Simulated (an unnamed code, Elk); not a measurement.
## Accuracy in the optics of WSO (model structure)

Aim: to see which settings the spectrum of WSO (model structure) depends on. The structure is a model built here, which may or may not match a known phase. The cell is first relaxed with the unnamed code.

Main program and level: Elk 11.2.3 (patched build); DFT, PBE, all-electron APW+lo, Dirac cores, scalar-relativistic bands, independent-particle optical response without local fields.

## 1. Set-up

The cell holds 3 atoms: 1 W, 1 S and 1 O. Cell: a = 2.860 Å, b = 2.860 Å, c = 29.470 Å, α = 90.0°, β = 90.0°, γ = 60.0°. The S of the upper face replaced by O in a single layer of WS2. Vacuum lies along c. The height across the vacuum is the one that the program set for its solve, not the one typed.

Structure file:

```cif
data_structure
_symmetry_space_group_name_H-M 'P 1'
_symmetry_Int_Tables_number 1
_cell_length_a 2.8600
_cell_length_b 2.8600
_cell_length_c 29.4700
_cell_angle_alpha 90.000
_cell_angle_beta 90.000
_cell_angle_gamma 60.000
_cell_volume 208.76
loop_
_atom_site_label
_atom_site_type_symbol
_atom_site_fract_x
_atom_site_fract_y
_atom_site_fract_z
_atom_site_occupancy
W1 W 0.33333 0.33333 0.32400 1
S2 S 0.00000 0.00000 0.27647 1
O3 O 0.00000 0.00000 0.37267 1
```

## 2. Relaxation

Spectra hang on bond lengths, so the cell is first brought to its minimum.

This step: DFT, PBE, plane-wave PAW, default files, scalar-relativistic, relaxation (unnamed code).

File input.yaml:

```yaml
crystal:
  lattice:
    - [2.8600274251, 0.0, 0.0]
    - [1.4300137125, 2.4768564056, 0.0]
    - [0.0, 0.0, 19.130357]
  atoms:
    - { symbol: W, position: [0.3333333333, 0.3333333333, 0.49911008] }
    - { symbol: S, position: [0.0, 0.0, 0.4259033] }
    - { symbol: O, position: [0.0, 0.0, 0.5740967] }
  periodic: [true, true, false]
kpoints:
  mp_grid: { grid: [9, 9, 1] }
scf:
  occupations: { method: fermi_dirac, width: 0.05 }
hamiltonian:
  xc: pbe
output:
  forces: true
  stress: true
relax:
  f_tol: 0.02
  max_steps: 50
  cell: {}
```

Run with:

```console
> dft run input.yaml --threads 4 --pin off --max-ram 8192MiB --backend cpu --events-out ev --progress --plain --runs-dir out
```

Numbers of over 12 decimals in the logs are rounded to 6 here.

Output:

```text
[...]
cell:  # Å, volume = 230.5266 Å³
    - [3.005420, 3.0334987757395523e-11, 0]
    - [1.502710, 2.602770, 0]
    - [0, 0, 29.469985]
  atoms:
    - { symbol: W, position: [0.333333, 0.333333, 0.329690] }
    - { symbol: S, position: [-3.383335828935309e-17, 1.130782710290298e-17, 0.274208] }
    - { symbol: O, position: [-3.5367278210142675e-17, 1.1307827102902972e-17, 0.369246] }
[key lines of the parts left out:]
SCF converged after 7 iterations
Free energy (F): -11855.677233 eV
Fermi energy:    -4.855362 eV
P = ½ c Tr σ = -0.0108 N/m
```

Elapsed: 10 s, on 4 threads of Arm Neoverse V2, shared host; peak memory 0.47 GiB.

With the open boundary the program solves in a cell lengthened to 29.5 Å along the normal; volumes below are of that cell.

The steps of the relaxation:

```tsv
step	energy less that of the first step (eV)	largest force component (eV/Å)	volume (Å³)
1	0.0000	12.3849	208.76
2	-1.8044	1.5551	229.69
3	-1.8596	0.0270	229.82
4	-1.8596	0.0009	229.98
5*	-1.8744	0.0032	229.98
6	-1.8744	0.0125	230.41
7	-1.8744	0.0068	230.53
8*	-1.8746	0.0068	230.53
```

Relaxation steps marked * repeat the geometry before them on a plane-wave basis chosen anew for their cell, so energy and pressure can jump there.

Forces are held to the 6 operations that the run works with; a distortion that breaks them can't arise in this run.

```tsv
cell as run	before	after	change
a (Å)	2.860	3.005	+5.1 %
b (Å)	2.860	3.005	+5.1 %
```

The atoms that moved most (Å, along periodic axes as changes of fractional coordinates times the final cell, across vacuum about the mean position):

```tsv
atom	dx	dy	dz	length
W1	0.000	0.000	0.168	0.168
O3	0.000	0.000	-0.101	0.101
S2	0.000	0.000	-0.067	0.067
```

The relaxed structure:

```xyz
3
Lattice="3.0054 0.0000 0.0000 1.5027 2.6028 0.0000 0.0000 0.0000 29.4700" Properties=species:S:1:pos:R:3
W     1.5027    0.8676    9.7160
S     0.0000    0.0000    8.0809
O     0.0000    0.0000   10.8817
```

The relaxation ends with a largest force component of 0.0068 eV/Å.

## 3. Ground state

First the ground state: is it a metal or has it a gap?

This step: DFT, PBE, all-electron APW+lo, Dirac cores, scalar-relativistic bands, ground state (Elk 11.2.3 (patched build)).

The cell differs from the one that the last finished run ended in (c 29.470 → 19.130 Å).

File elk.in:

```
tasks
  0
  120

xctype
  20

nempty
  30

lorbcnd
  .true.

rgkmax
  7.0

swidth
  0.0018375

maxscl
  100

epsengy
  1e-05

sppath
  './'

avec
  5.679421508912 0.000000000000 0.000000000000
  2.839710754456 4.918523305518 0.000000000000
  0.000000000000 0.000000000000 36.151135396317

atoms
  3
  'W.in'
  1
  0.333333333333 0.333333333333 0.512267412200   0.000 0.000 0.000
  'S.in'
  1
  1.000000000000 0.000000000000 0.426797717400   0.000 0.000 0.000
  'O.in'
  1
  1.000000000000 0.000000000000 0.573202282600   0.000 0.000 0.000

ngridk
  21 21 1
```

Run with:

```console
> OMP_NUM_THREADS=4 elk
```

Output:

```text
┌─────────────────────────┐
│ Elk code version 11.2.3 │
└─────────────────────────┘

All units are atomic (Hartree, Bohr, etc.)

┌─────────────────────────────────────────────────┐
│ Ground-state run starting from atomic densities │
└─────────────────────────────────────────────────┘

Lattice vectors :
   5.679421509       0.000000000       0.000000000
   2.839710754       4.918523306       0.000000000
   0.000000000       0.000000000       36.15113540

Reciprocal lattice vectors :
   1.106307270     -0.6387268004       0.000000000
[...]
atom 1                    :    14.49959772     (  0.1040217033E-03)
  species : 3 (O)
   atom 1                    :    6.886812552     (  0.5146013171E-08)
 total in muffin-tins        :    92.70318989
 total calculated charge     :    97.99736021
 total charge                :    98.00000000
 error                       :   0.2639792550E-02

┌──────────────────────────────┐
│ Self-consistent loop stopped │
└──────────────────────────────┘

Warning : core states of species 2 leak from the muffin-tin :   0.1040217033E-03

Warning : the occupied levels lie far from the species files' linearisation energy :   0.3616062849

Wrote STATE.OUT
[key lines of the parts left out:]
total energy                :     -16640.634477571
```

Numbers from this step:

* total energy: -16641 Ha
* Fermi energy: -0.6915 eV
* DOS at the Fermi level: 1.50e-7 states/eV/cell
* gap on the k-mesh: 1.547 eV
* direct gap on the mesh: 2.335 eV

There is a gap, 1.55 eV on this mesh (points off the mesh can give less), so no carriers' term is needed.

## 4. Independent particles

With the density converged, the vertical transitions are summed over the zone.

This step: DFT, PBE, all-electron APW+lo, Dirac cores, scalar-relativistic bands, independent-particle optical response without local fields (Elk 11.2.3 (patched build)).

Edit elk.in of step 3 so:

```diff
@@ -1,4 +1,7 @@
 tasks
-  0
-  120
+  121
+
+optcomp
+  1 1
+  3 3
 
@@ -17,9 +20,7 @@
 swidth
-  0.0018375
+  0.0073499
 
-maxscl
-  100
-
-epsengy
-  1e-05
+wplot
+  400 100 0
+  0.0 0.55124
```

Run with:

```console
> OMP_NUM_THREADS=4 elk
```

Output:

```text
┌─────────────────────────────────┐
│ Elk code version 11.2.3 started │
└─────────────────────────────────┘

Info(readinput): the functional depends on the density's gradient
 muffin-tin radial points multiplied by    2.00000
 (not where nrmtscf is given)

┌────────────────────┐
│ Current task : 121 │
└────────────────────┘
Info(checkmt): changed muffin-tin radius of species 1 (W) from   2.8000 to   2.3125
Info(checkmt): changed muffin-tin radius of species 2 (S) from   2.2000 to   2.1429
Info(checkmt): changed muffin-tin radius of species 3 (O) from   1.8000 to   1.5262

Info(findsymcrys): atomic basis shift (lattice) :
  0.6666666667      0.6666666667      0.4877325878
See GEOMETRY.OUT for new atomic positions

Info(dielectric):
 dielectric tensor written to EPSILON_ij.OUT
 optical conductivity written to SIGMA_ij.OUT
 for components
  i = 1, j = 1
  i = 3, j = 3

┌──────────────────┐
│ Elk code stopped │
└──────────────────┘
```

This step gave:

| Item | Value |
| --- | --- |
| static polarisability along x | 5.425 Å |
| strongest absorbance peak | 4.986 eV |
| peak absorbance | 19.94 % |

Values under the direct gap are tails of Lorentzian lines. Table of absorbance of the free sheet, E ∥ x by photon energy; read off at these points:

```tsv
photon energy (eV)	absorbance of the free sheet, E ∥ x (%)
0.00	0
0.50	0.0244
1.00	0.116
1.50	0.368
2.00	1.37
2.50	7.61
3.00	11.5
3.30	12.6
3.50	11.6
4.00	10.4
4.50	13.5
5.00	19.9
5.50	14.9
6.00	14.7
6.50	12.3
7.00	11.3
7.50	12.9
8.00	12.5
8.50	14.4
9.00	12.9
9.50	10.0
10.00	9.63
10.50	9.58
11.00	8.35
11.50	9.33
12.00	9.35
12.50	9.19
13.00	5.83
13.50	6.03
14.00	6.88
14.50	6.01
```

The most distinct maxima of the absorbance of the free sheet, E ∥ x lie at 3.30, 4.99 and 8.55 eV, the highest at 4.99 eV. 

## 5. RPA with local fields

Local fields let the induced charge screen the field inside the cell, which as a rule lowers ε, most along directions where the density is uneven.

This step: DFT, PBE, all-electron APW+lo, Dirac cores, scalar-relativistic bands, RPA, optical limit (Elk 11.2.3 (patched build)).

Edit elk.in of step 4 so:

```diff
@@ -1,3 +1,9 @@
 tasks
-  121
+  320
+
+fxctype
+  1
+
+gmaxrf
+  2.2
```

Run with:

```console
> OMP_NUM_THREADS=4 elk
```

Output:

```text
┌─────────────────────────────────┐
│ Elk code version 11.2.3 started │
└─────────────────────────────────┘

Info(readinput): the functional depends on the density's gradient
 muffin-tin radial points multiplied by    2.00000
 (not where nrmtscf is given)

┌────────────────────┐
│ Current task : 320 │
└────────────────────┘
Info(checkmt): changed muffin-tin radius of species 1 (W) from   2.8000 to   2.3125
Info(checkmt): changed muffin-tin radius of species 2 (S) from   2.2000 to   2.1429
Info(checkmt): changed muffin-tin radius of species 3 (O) from   1.8000 to   1.5262

Info(findsymcrys): atomic basis shift (lattice) :
  0.6666666667      0.6666666667      0.4877325878
See GEOMETRY.OUT for new atomic positions
```

The run was cut off at its time limit.

## 6. Loss at finite momentum

The inverse dielectric function at finite momentum is what electrons and inelastic X-rays measure.

This step: DFT, PBE, all-electron APW+lo, Dirac cores, scalar-relativistic bands, RPA, finite momentum transfer (Elk 11.2.3 (patched build)).

Edit elk.in of step 5 so:

```diff
@@ -9,5 +9,4 @@
 
-optcomp
-  1 1
-  3 3
+vecql
+  0.238095238095 0.000000000000 0.000000000000
 
@@ -30,3 +29,3 @@
   400 100 0
-  0.0 0.55124
+  0.0 1.10248
```

Run with:

```console
> OMP_NUM_THREADS=4 elk
```

Output:

```text
┌─────────────────────────────────┐
│ Elk code version 11.2.3 started │
└─────────────────────────────────┘

Info(readinput): the functional depends on the density's gradient
 muffin-tin radial points multiplied by    2.00000
 (not where nrmtscf is given)

┌────────────────────┐
│ Current task : 320 │
└────────────────────┘
Info(checkmt): changed muffin-tin radius of species 1 (W) from   2.8000 to   2.3125
Info(checkmt): changed muffin-tin radius of species 2 (S) from   2.2000 to   2.1429
Info(checkmt): changed muffin-tin radius of species 3 (O) from   1.8000 to   1.5262

Info(findsymcrys): atomic basis shift (lattice) :
  0.6666666667      0.6666666667      0.4877325878
See GEOMETRY.OUT for new atomic positions
```

The run was cut off at its time limit.

## 7. Summary of results

| Quantity | Value |
| --- | --- |
| static polarisability along x | 5.43 Å |
| strongest absorbance peak | 4.99 eV |
| peak absorbance | 19.9 % |

**Reading.** In the base run the highest peak of the absorbance is 19.9 % of normally incident light, at 4.99 eV (E ∥ x, up to 15 eV). Excitons and phonon-assisted transitions are missing, and so are local fields; PBE gaps are as a rule too small, which pulls the onset down and the polarisability up. Spin-orbit coupling is left out although heavy atoms are present. The sum runs over mesh points, so small or evenly spaced maxima can still be ripples of the mesh. In the base run the cell is 19.1 Å high, and the in-plane polarisability is (ε − 1) times that height over 4π; a run in another cell uses its own height. Besides steps told in other documents, this task had 3 steps that ran out of time; those not told in a step above aren't shown.

[Machine, clock and banner lines and Python warnings are left out of the logs.]

[Logs are printed without paths, hosts, clocks, repeated set-up lines and the standing remarks that a program may print on its own settings, such as how far it seeks lower states.]

[Hosts, paths, dates, database ids (printed as entryN), source tags and the programs' standing remarks are cut or masked in the printed files.]
